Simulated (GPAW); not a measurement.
# SiC (Moissanite): what the settings do to the optical spectrum, part 2 of 2

How far do the settings move the optical read-outs of SiC (Moissanite)?

GPAW 26.7.0; DFT, PBE, plane-wave PAW (GPAW data sets), scalar-relativistic, RPA, optical limit.

So far, electronic dielectric constant ε∞, mean over x, y and z (by symmetry where fewer were run): step 3 (dielectric function, RPA) 6.76.

## Step 7: Scissors of 1 eV

Input file df.py:

```python
from gpaw.response.df import DielectricFunction

df = DielectricFunction('full.gpw', frequencies={'type': 'nonlinear', 'domega0': 0.03, 'omega2': 8},
                        ecut=70,
                        eta=0.12,
                        nbands=33,
                        eshift=1,
                        txt='df.txt')
for direction in ['x', 'z']:
    df.get_dielectric_function(xc='RPA', direction=direction, filename=f'df_{direction}.csv')
```

On the command line:

```bash
$ OMP_NUM_THREADS=1 python df.py
```

Numbers of over 12 decimals in the logs are rounded to 6 here.

The program printed:

```text
Using integrator: PointIntegrator
NonLinearFrequencyDescriptor(from 0.000 to 49.084 eV, 463 points)
Nonperiodic BCs:  [False False False]
Using integrator: PointIntegrator
NonLinearFrequencyDescriptor(from 0.000 to 49.084 eV, 463 points)
Nonperiodic BCs:  [False False False]

Calculating chi0 body with:
    Ground state adapter containing:
    Number of spins: 1
    Number of kpoints: 1008
    Number of irreducible kpoints: 112
    Number of completely occupied states: 8
    Number of partially occupied states: 8

    Linear response parametrization:
    q_c: [0.0, 0.0, 0.0]
[...]
Calculating chi0 optical extensions with:
    Ground state adapter containing:
    Number of spins: 1
    Number of kpoints: 1008
    Number of irreducible kpoints: 112
    Number of completely occupied states: 8
    Number of partially occupied states: 8

    Linear response parametrization:
    Number of frequency points: 463
    Planewave cutoff: 70.0
    Number of bands: 33
    Number of planewaves: 55
    Broadening (eta): 0.12
Integrating chi0 head and wings.

Symmetries of q_c:
    Direct symmetries (Uq -> q): 6
    Indirect symmetries (TUq -> q): 6
In total 12 allowed symmetries.

112 groups of equivalent kpoints. 88.888889% reduction.

Integral kind: spectral function wings
```

The job ended after 14 s (1 thread of Arm Neoverse V1, shared host; peak memory 0.29 GiB).

Read-outs, printed or worked out from the files:

```
electronic dielectric constant ε∞, mean over x, y and z (by symmetry where fewer were run) : 6.099
main peak of Im epsilon, first axis                                                        : 7.271 eV
```

The Im ε, E ∥ x has structure finer than the step of the table below, so its rows give means over 0.25 eV, whole bins alone (the curve runs from 0 to 14.0 eV). Peaks (eV: height): base run 6.282: 16.6, 7.381: 15.7; scissors of 1 eV 7.267: 16.6, 8.330: 15.7.

The runs together, line E ∥ x. Im ε, E ∥ x against photon energy; means over each step:

```
photon energy (eV)  base run  scissors of 1 eV
              0.25   0.00599           0.00402
              0.50    0.0121           0.00808
              0.75    0.0183            0.0122
              1.00    0.0250            0.0166
              1.25    0.0320            0.0211
              1.50    0.0396            0.0259
              1.75    0.0480            0.0310
              2.00    0.0574            0.0366
              2.25    0.0681            0.0428
              2.50    0.0804            0.0495
              2.75    0.0951            0.0573
              3.00     0.113            0.0660
              3.25     0.135            0.0761
              3.50     0.163            0.0880
              3.75     0.200             0.102
              4.00     0.252             0.119
              4.25     0.337             0.141
              4.50     0.507             0.169
              4.75      1.00             0.205
              5.00      1.79             0.258
              5.25      3.03             0.342
              5.50      4.36             0.512
              5.75      7.27              1.01
              6.00      12.1              1.80
              6.25      16.0              3.04
              6.50      14.1              4.38
              6.75      13.4              7.28
              7.00      13.7              12.2
              7.25      15.2              16.0
              7.50      13.5              14.1
              7.75      11.2              13.4
              8.00      10.6              13.7
              8.25      10.5              15.2
              8.50      9.88              13.5
              8.75      9.78              11.3
              9.00      9.81              10.6
              9.25      8.51              10.5
              9.50      6.50              9.91
              9.75      6.22              9.80
             10.00      5.91              9.85
             10.25      4.87              8.56
             10.50      4.93              6.52
             10.75      5.07              6.25
             11.00      4.81              5.93
             11.25      3.94              4.90
             11.50      3.42              4.96
             11.75      3.30              5.09
             12.00      3.13              4.83
             12.25      2.50              3.96
             12.50      2.23              3.43
             12.75      2.22              3.32
             13.00      2.37              3.15
             13.25      2.19              2.53
             13.50      2.10              2.24
             13.75      2.04              2.24
```

ε∞ goes from 6.76 to 6.10 and the main peak goes from 6.27 to 7.27 eV, at about the same cost with the bands' step included (this step alone took 14 s, against 14 s).

## Step 8: Scissors of 1.5 eV

Changes to df.py since step 7:

```diff
@@ -6,3 +6,3 @@
                         nbands=33,
-                        eshift=1,
+                        eshift=1.5,
                         txt='df.txt')
```

On the command line:

```bash
$ OMP_NUM_THREADS=1 python df.py
```

The program printed:

```text
Using integrator: PointIntegrator
NonLinearFrequencyDescriptor(from 0.000 to 49.084 eV, 463 points)
Nonperiodic BCs:  [False False False]
Using integrator: PointIntegrator
NonLinearFrequencyDescriptor(from 0.000 to 49.084 eV, 463 points)
Nonperiodic BCs:  [False False False]

Calculating chi0 body with:
    Ground state adapter containing:
    Number of spins: 1
    Number of kpoints: 1008
    Number of irreducible kpoints: 112
    Number of completely occupied states: 8
    Number of partially occupied states: 8

    Linear response parametrization:
    q_c: [0.0, 0.0, 0.0]
[...]
Calculating chi0 optical extensions with:
    Ground state adapter containing:
    Number of spins: 1
    Number of kpoints: 1008
    Number of irreducible kpoints: 112
    Number of completely occupied states: 8
    Number of partially occupied states: 8

    Linear response parametrization:
    Number of frequency points: 463
    Planewave cutoff: 70.0
    Number of bands: 33
    Number of planewaves: 55
    Broadening (eta): 0.12
Integrating chi0 head and wings.

Symmetries of q_c:
    Direct symmetries (Uq -> q): 6
    Indirect symmetries (TUq -> q): 6
In total 12 allowed symmetries.

112 groups of equivalent kpoints. 88.888889% reduction.

Integral kind: spectral function wings
```

Elapsed: 14 s, on 1 thread; peak memory 0.29 GiB.

Numbers from this step:

* electronic dielectric constant ε∞, mean over x, y and z (by symmetry where fewer were run): 5.827
* main peak of Im epsilon, first axis: 7.774 eV

The Im ε, E ∥ x has structure finer than the step of the table below, so its rows give means over 0.5 eV, whole bins alone (the curve runs from 0 to 14.0 eV). Peaks (eV: height): base run 6.28: 16.6, 7.38: 15.7; scissors of 1.5 eV 7.79: 16.6, 8.83: 15.7.

The runs together, line E ∥ x. Table of Im ε, E ∥ x by photon energy; means over each step:

```
photon energy (eV)  base run  scissors of 1.5 eV
               0.5    0.0121             0.00676
               1.0    0.0250              0.0138
               1.5    0.0397              0.0215
               2.0    0.0575              0.0301
               2.5    0.0807              0.0404
               3.0     0.113              0.0529
               3.5     0.164              0.0690
               4.0     0.256              0.0908
               4.5     0.545               0.122
               5.0      1.83               0.172
               5.5      4.53               0.264
               6.0      12.2               0.555
               6.5      14.4                1.84
               7.0      13.9                4.56
               7.5      13.5                12.2
               8.0      10.7                14.5
               8.5      9.90                14.0
               9.0      9.68                13.5
               9.5      6.80                10.8
              10.0      5.75                9.94
              10.5      4.94                9.73
              11.0      4.71                6.84
              11.5      3.44                5.79
              12.0      3.05                4.98
              12.5      2.26                4.74
              13.0      2.30                3.47
              13.5      2.11                3.08
```

ε∞ goes from 6.76 to 5.83 and the main peak goes from 6.27 to 7.77 eV, at about the same cost with the bands' step included (this step alone took 14 s, against 14 s).

## Step 9: The ladder

Times include the step that made the bands; memory is that of the last step alone.

Times are for 1 thread of Arm Neoverse V1, shared host. The runs compared:

```
no.                       run  electronic dielectric constant ε∞, mean over x, y and z (by symmetry where fewer were run)  main peak of Im epsilon, first axis (eV)     time  memory (GiB)
  1  dielectric function, RPA                                                                                       6.757                                     6.274  2.5 min          0.29
  2       scissors of 0.25 eV                                                                                       6.577                                     6.522  2.5 min          0.29
  3        scissors of 0.5 eV                                                                                       6.407                                     6.771  2.5 min          0.29
  4       scissors of 0.75 eV                                                                                       6.249                                     7.024  2.5 min          0.29
  5          scissors of 1 eV                                                                                       6.099                                     7.271  2.5 min          0.29
  6        scissors of 1.5 eV                                                                                       5.827                                     7.774  2.5 min          0.29
```

## Step 10: What came out

| Item | Value |
| --- | --- |
| electronic dielectric constant ε∞, mean over x, y and z (by symmetry where fewer were run) (RPA) | 6.76 |
| main peak of Im epsilon, first axis | 6.27 eV |

ε∞ moves most in “scissors of 1.5 eV” (-14 %), “scissors of 1 eV” (-10 %) and “scissors of 0.75 eV” (-8 %). On the mesh the gap is 2.31 eV and the least direct gap 4.07 eV, so on this mesh the band edges lie at different points. Across the runs of step 9 the electronic dielectric constant ε∞, mean over x, y and z (by symmetry where fewer were run) runs from 5.83 (scissors of 1.5 eV) to 6.76 (dielectric function, RPA). Excitons and phonon-assisted transitions are missing; PBE gaps are as a rule too small, which pulls the onset down and ε∞ up. The sum runs over mesh points, so small or evenly spaced maxima can still be ripples of the mesh.

[Machine, clock and banner lines and Python warnings are left out of the logs.]

[Logs are printed without paths, hosts, clocks, repeated set-up lines and the standing remarks that a program may print on its own settings, such as how far it seeks lower states.]

[Hosts, paths, dates, database ids (printed as entryN), source tags and the programs' standing remarks are cut or masked in the printed files.]
